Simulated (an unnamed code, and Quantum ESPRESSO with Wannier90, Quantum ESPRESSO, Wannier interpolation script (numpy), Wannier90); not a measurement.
## PdRh in the unnamed code and in Quantum ESPRESSO with Wannier90

Aim: run one cell of PdRh through two programs and see how far the Hall conductivities agree, and at what cost.

Calculated with the unnamed code, and Quantum ESPRESSO with Wannier90; PBE, plane waves, spinors with spin–orbit coupling; Wannier interpolation.

This is a report of a sequence of runs, with most program output left out.

In doubt: a PseudoDojo file used here is known to give poor structures and forces (steps 5, 6, 7, 8, 9), which bears on pressures, cells, forces and phonons.

## 1. Set-up

Symmetry: R-3m, No. 166, trigonal system. Conventional cell: a = 2.758 Å, b = 2.758 Å, c = 13.486 Å, α = 90.00°, β = 90.00°, γ = 120.00°. Nearest to Pd lie 6 Rh at 2.75 Å and 6 Pd at 2.76 Å. Nearest to Rh lie 6 Pd at 2.75 Å and 6 Rh at 2.76 Å. Farther neighbours are not listed.

The cell is taken from the Materials Project. The cell comes from a database of computed structures and need not be a phase that has been made.

## 2. Self-consistent run, the unnamed code

A spin Hall current needs spin–orbit coupling here, so the states are spinors from the start. The run fixes the density and the energy scale for the windows of the Wannier step. A path through the zone is solved too, as a test for the model.

Contents of input.yaml:

```yaml
crystal:
  lattice:
    - [1.3792149729, 0.7962901359, 4.4952460509]
    - [-1.3792149729, 0.7962901359, 4.4952460509]
    - [0.0, -1.5925802718, 4.4952460509]
  atoms:
    - { symbol: Pd, position: [0.0, 0.0, 0.0] }
    - { symbol: Rh, position: [0.5, 0.5, 0.5] }
kpoints:
  mp_grid: { grid: [9, 9, 9] }
  band_path:
    path:
      - [0.0, 0.0, 0.0]
      - [0.5, 0.5, 0.5]
      - [0.812414162, 0.187585838, 0.5]
      - [0.5, -0.187585838, 0.187585838]
      - [0.5, 0.0, 0.0]
      - [0.0, 0.0, 0.0]
    npoints: 15
scf:
  occupations: { method: fermi_dirac, width: 0.05 }
  n_extra_bands: 19
  max_iter: 120
  lower_state_search: "off"
hamiltonian:
  xc: pbe
  pseudopotentials: { kind: paw_fr, paw: { folder: soft_1 } }
magnetization:
  noncollinear: true
  spin_orbit: true
output:
  write_bands: true
  eigenvalues: true
checkpoint:
  write: ck
```

Launch:

```
> dft run input.yaml --threads 4 --pin off --max-ram 9216MiB --backend cpu --events-out ev --progress --plain --runs-dir out
```

Wall time 9.4 s (4 threads of Arm Neoverse V2, shared host); peak memory 0.58 GiB; 36 s of CPU time.

This step gave:

```yaml
fermi_energy: 19.98 eV
```

The run, held to time reversal, converged; its Fermi energy lies at 19.98 eV on this program's zero.

## 3. The Wannier set

Hall sums need up to millions of k-points, far too many to solve directly. Wannier functions carry the Hamiltonian from a coarse mesh to any point. States in the frozen window are kept exactly on the mesh, and the wide outer window gives the s and p orbitals states to project on.

Trial orbitals: Pd 5s, Pd 5p, Pd 4d, Rh 5s, Rh 5p and Rh 4d (36 spinor functions). The windows are counted from the Fermi energy of the run before: outer to 41.2 eV above it, frozen to 3.0 eV.

input.yaml, the sections that differ from step 2:

```yaml
kpoints:
  mp_grid: { grid: [9, 9, 9] }
checkpoint:
  read: ck
output:
  wannier:
    kmesh: [6, 6, 6]
    projections:
      - { species: Pd, l: s, shell: 5 }
      - { species: Pd, l: p, shell: 5 }
      - { species: Pd, l: d, shell: 4 }
      - { species: Rh, l: s, shell: 5 }
      - { species: Rh, l: p, shell: 5 }
      - { species: Rh, l: d, shell: 4 }
    seedname: w
    disentanglement: { window: [12.52, 61.23], frozen_window: [12.52, 22.98] }
# crystal, scf, hamiltonian, magnetization: as in step 2
```

It took 38 s on 4 threads; peak memory 1.5 GiB; 2.1 min of CPU time.

The run wrote the overlaps, projections and energies for the next step.

## 4. Interpolation on dense meshes

The spin Berry curvature peaks sharply where spin–orbit coupling splits states near the Fermi energy, so the sum is repeated on finer meshes, and a temperature smooths the occupation step.

A script picks the subspace from the projections, lowers the spread by a short descent, and takes spin and orbital operators from the orthonormalised projections. Pairs of states closer than 0.02 eV are damped in the spin and orbital sums (the key broadening serves the optics alone). Meshes are rounded to multiples of the Wannier mesh, and the results are averaged over the point group, which imposes its zeros and equalities. The tops of the windows are set anew from the energies on the Wannier mesh. The key l_leaves_out drops the listed p shells from the orbital operator. 

Contents of berry.in:

```
seed = w
model = projections
fermi_energy = 19.98173
temperature = 300
threads = 4
electrons = 19
meshes = 18 18 18  42 42 42  66 66 66
reduce_mesh = true
outer_window = 12.52 60.92
frozen_window = 12.52 22.98
subspace_iterations = 15
spread_steps = 150
start = atomic
l_leaves_out = 2 5  # p shells of the metals
broadening = 0.05
bands_file = bands.tsv
path = 0 0 0  0.5 0.5 0.5  0.81241416 0.18758584 0.5  0.5 -0.18758584 0.18758584  0.5 0 -0  0 0 0
check_window = 1.5
```

Launch:

```
> python berry.py berry.in
```

Run time: 66 s. Hardware: 4 threads; peak memory 1 GiB.

The model follows the run's bands within 1.5 eV of the Fermi energy to 3.4 meV r.m.s. and 40 meV at worst, inside the 50 and 400 meV that were set as limits.

On the meshes from coarse to fine the spin Hall component z:xy at 300 K reads 961, 967 and 1098 (hbar/e) S/cm. The last step changes it by about 12 %, so the sum is not converged.

T = 300 K, mesh [66, 66, 66]. Table of spin Hall conductivity by shift of the Fermi energy, zero at the neutral filling; values in (hbar/e) S/cm:

```tsv
shift of the Fermi energy (eV)	z:xy	x:yz	y:zx
-1.50	62.8	70.7	80.7
-1.35	106	285	202
-1.20	-30.9	288	245
-1.05	86.2	100	94.6
-0.95	220	167	177
-0.80	345	272	301
-0.65	502	375	470
-0.50	851	595	646
-0.35	1092	777	794
-0.20	968	960	1009
-0.05	947	1226	1269
0.00	1098	1325	1332
0.05	1247	1366	1337
0.20	1481	1286	1201
0.35	1278	1046	976
0.50	1077	711	690
0.65	760	456	448
0.80	596	359	356
0.95	389	280	277
1.05	310	252	251
1.20	246	226	225
1.35	207	211	210
1.50	179	204	202
```

## 5. The state with spin–orbit coupling, Quantum ESPRESSO

The second program starts from the same cell.

Contents of scf.in:

```
&control
  calculation = 'scf', prefix = 'w', outdir = './tmp', pseudo_dir = './pseudo'
/
&system
  ibrav = 0, nat = 2, ntyp = 2
  ecutwfc = 75
  occupations = 'smearing', smearing = 'fd', degauss = 0.003675
  nbnd = 55
  noncolin = .true., lspinorb = .true.
/
&electrons
  conv_thr = 1e-09, mixing_beta = 0.4, mixing_mode = 'plain', electron_maxstep = 100
/
CELL_PARAMETERS angstrom
 1.37921497 0.79629014 4.49524605
 -1.37921497 0.79629014 4.49524605
 0.00000000 -1.59258027 4.49524605
ATOMIC_SPECIES
 Pd 1.0 Pd.upf
 Rh 1.0 Rh.upf
ATOMIC_POSITIONS crystal
 Pd 0.00000000 0.00000000 0.00000000
 Rh 0.50000000 0.50000000 0.50000000
K_POINTS automatic
 9 9 9 0 0 0
```

Launch:

```
> OMP_NUM_THREADS=1 mpirun -n 4 pw.x -nk 4 -in scf.in > scf.out
```

Read from the output:

| Item | Value |
| --- | --- |
| Fermi energy | 20.20 eV |

The run, held to time reversal, converged; its Fermi energy lies at 20.20 eV on this program's zero.

## 6. States on the Wannier mesh

This interface needs every point of a uniform mesh, without symmetry, and many empty states for the outer window.

Contents of nscf.in:

```
&control
  calculation = 'nscf', prefix = 'w', outdir = './tmp', pseudo_dir = './pseudo', verbosity = 'low'
/
&system
  ibrav = 0, nat = 2, ntyp = 2
  ecutwfc = 75
  occupations = 'smearing', smearing = 'fd', degauss = 0.003675
  nbnd = 90
  noncolin = .true., lspinorb = .true.
  nosym = .true., noinv = .true.
/
&electrons
  conv_thr = 1e-09, mixing_beta = 0.4, mixing_mode = 'plain', electron_maxstep = 100, diago_full_acc = .true.
/
CELL_PARAMETERS angstrom
 1.37921497 0.79629014 4.49524605
 -1.37921497 0.79629014 4.49524605
 0.00000000 -1.59258027 4.49524605
ATOMIC_SPECIES
 Pd 1.0 Pd.upf
 Rh 1.0 Rh.upf
ATOMIC_POSITIONS crystal
 Pd 0.00000000 0.00000000 0.00000000
 Rh 0.50000000 0.50000000 0.50000000
K_POINTS crystal
216
 0.0000000000 0.0000000000 0.0000000000 0.00462963
 0.0000000000 0.0000000000 0.1666666667 0.00462963
 0.0000000000 0.0000000000 0.3333333333 0.00462963
 ... (the rest of the uniform mesh)
```

Launch:

```
> OMP_NUM_THREADS=1 mpirun -n 4 pw.x -nk 4 -in nscf.in > nscf.out
```

## 7. Overlaps, projections and spin matrices

Overlaps between neighbouring points give spreads and the position operator; the spin matrices serve the spin current.

Contents of pw2wan.in:

```
&inputpp
  outdir = './tmp', prefix = 'w', seedname = 'w'
  write_mmn = .true., write_amn = .true., write_spn = .true., spn_formatted = .true.
/
```

Launch:

```
> OMP_NUM_THREADS=1 mpirun -n 4 pw2wannier90.x -in pw2wan.in > pw2wannier90.out
```

## 8. Wannier90

The subspace is chosen for smoothness across the zone with the frozen states kept; with no localisation steps the functions are the projections of the trial orbitals on that subspace.

Contents of w.win:

```
num_wann = 36
num_bands = 74
exclude_bands = 1-16
dis_win_max = 63.66
dis_froz_max = 23.2
dis_num_iter = 100
dis_conv_tol = 1e-7
dis_mix_ratio = 0.8
num_iter = 0
conv_tol = 1e-6
conv_window = 4
num_print_cycles = 50
guiding_centres = true
spinors = true
spn_formatted = true
write_u_matrices = true
begin projections
f=0.000000,0.000000,0.000000:s;p;d
f=0.500000,0.500000,0.500000:s;p;d
end projections
begin unit_cell_cart
ang
 1.37921497 0.79629014 4.49524605
 -1.37921497 0.79629014 4.49524605
 0.00000000 -1.59258027 4.49524605
end unit_cell_cart
begin atoms_frac
Pd 0.00000000 0.00000000 0.00000000
Rh 0.50000000 0.50000000 0.50000000
end atoms_frac
mp_grid = 6 6 6
begin kpoints
 0.0000000000 0.0000000000 0.0000000000
 0.0000000000 0.0000000000 0.1666666667
 0.0000000000 0.0000000000 0.3333333333
 ... (the rest of the uniform mesh)
end kpoints
```

Launch:

```
> OMP_NUM_THREADS=1 mpirun -n 4 wannier90.x w > wannier90.out
```

Read from the output:

```yaml
gauge_invariant_spread: 27.30 Å²
diagonal_spread: 1.34e-4 Å²
off_diagonal_spread: 20.40 Å²
total_spread: 47.70 Å²
```

Interpolated by postw90 (geninterp) along a path through the zone, the model misses the run's bands near the Fermi energy by 4.5 meV r.m.s. (56 meV at most).

## 9. Berry-phase sums

The same sums are made on Wannier90's model.

A script takes Wannier90's subspace and gauge as they are, with no iterations of its own, and reads the exact spin matrices. Pairs of states closer than 0.02 eV are damped in the spin and orbital sums (the key broadening serves the optics alone). Meshes are rounded to multiples of the Wannier mesh, and the results are averaged over the point group, which imposes its zeros and equalities. The key l_leaves_out drops the listed p shells from the orbital operator. 

Contents of berry.in:

```
seed = w
model = wannier90
reduce_mesh = true
fermi_energy = 20.19635
temperature = 300
threads = 4
electrons = 19
meshes = 18 18 18  42 42 42  66 66 66
outer_window = 12.68 63.66
frozen_window = 12.68 23.2
l_leaves_out = 2 5  # p shells of the metals
broadening = 0.05
```

Launch:

```
> python berry.py berry.in
```

Wall time 40 s (4 threads); peak memory 0.74 GiB; 2.3 min of CPU time.

The model follows the run's bands within 1.5 eV of the Fermi energy to 4.5 meV r.m.s. and 56 meV at worst, inside the 50 and 400 meV that were set as limits.

On the meshes from coarse to fine the spin Hall component z:xy at 300 K reads 958, 984 and 1089 (hbar/e) S/cm. The last step changes it by about 10 %.

## 10. The two chains compared

Potentials: PAW in the unnamed code, norm-conserving in Quantum ESPRESSO. Cutoffs 420 and 1020.4 eV, self-consistent meshes 9×9×9 and 9×9×9, smearing 0.05 and 0.05 eV.

```tsv
quantity	unnamed code	Quantum ESPRESSO
spin Hall conductivity ((hbar/e) S/cm)	1098	1089
miss along the path near the Fermi energy, r.m.s. (eV)	0.003411	0.0045
```

The runs together, line z:xy. Table of spin Hall conductivity, z:xy by shift of the Fermi energy, zero at the neutral filling; values in (hbar/e) S/cm:

```tsv
shift of the Fermi energy (eV)	unnamed code	Quantum ESPRESSO
-1.50	62.8	65.1
-1.40	146	146
-1.35	106	109
-1.25	35.5	37.2
-1.20	-30.9	-31.5
-1.10	-8.2	-11.2
-1.00	171	163
-0.95	220	212
-0.85	298	289
-0.75	386	378
-0.70	433	423
-0.60	614	607
-0.55	740	731
-0.45	960	948
-0.35	1092	1090
-0.30	1102	1102
-0.20	968	967
-0.10	850	835
-0.05	947	928
0.00	1098	1089
0.05	1247	1238
0.10	1348	1340
0.20	1481	1471
0.30	1372	1364
0.35	1278	1268
0.45	1142	1134
0.55	975	969
0.60	856	852
0.70	691	689
0.75	639	641
0.85	539	542
0.95	389	388
1.00	342	341
1.10	284	282
1.20	246	244
1.25	232	230
1.35	207	205
1.40	197	195
1.50	179	178
```

## 11. A check by hand

The volume an atom is 14.81 Å³, and its cube root, d = 2.46 Å, serves as a length scale. One conductance quantum over that length gives (e²/h)/d = 3.874×10⁻⁵ S / 2.46×10⁻⁸ cm = 1575 S/cm. The computed 1089 (ħ/e) × S/cm is 0.69 of that. For a sample with a resistivity of 50 μΩ cm (σ = 2×10⁴ S/cm, a value assumed for the example) the spin Hall angle, θ = (2e/ħ) σ_s/σ, would be 2 × 1089/20000 = 11 %; authors who leave out the factor 2 quote half of that.

## 12. Outcome

| Item | Value |
| --- | --- |
| spin Hall conductivity, the unnamed code | 1098 (hbar/e) S/cm |
| spin Hall conductivity, Quantum ESPRESSO | 1089 (hbar/e) S/cm |

In words: The spin Hall conductivities, 1098 and 1089, differ by 0.82 % of the larger, which lies inside the last mesh step of the sums (131), so no difference between the programs is shown. Along the transition series the intrinsic spin Hall conductivity tends to be negative up to about seven s and d electrons an atom and positive beyond, following the sign of L·S. This crystal has 9.5, and its sign follows the trend. Over the scan the two curves (z:xy) lie furthest apart at a shift of -0.05 eV (947 against 928), which is 1.3 % of the larger curve's peak. Both models are summed by one script on like meshes, so this tests the states and the Wannier functions, not the sum. The spin operators differ too: projected for the unnamed code, exact for Quantum ESPRESSO. postw90, at 0 K, on coarse meshes and at the typed Fermi energy, gives a spin Hall component z:xy of 915 on 18×18×18; sums at 0 K on such meshes scatter, so these are rough checks. Only the intrinsic part is computed; wherever there are carriers, scattering adds side-jump and skew parts of either sign. The cell comes from a database of computed structures and need not be a phase that has been made.

[Logs and program files are shortened in this print: banners, set-up blocks, solver, clock and traceback lines can be left out without a mark of their own.]

[Logs are printed without paths, hosts, clocks, repeated set-up lines and the standing remarks that a program may print on its own settings, such as how far it seeks lower states.]

[Hosts, paths, dates, database ids (printed as entryN), source tags and the programs' standing remarks are cut or masked in the printed files.]

[Where a cell is said to come from a database of computed structures, the database is the Materials Project.]

[Lattice constants of own cells that a recipe calls measured were typed without a cited source.]

[This study's Quantum ESPRESSO runs used version 7.5.]
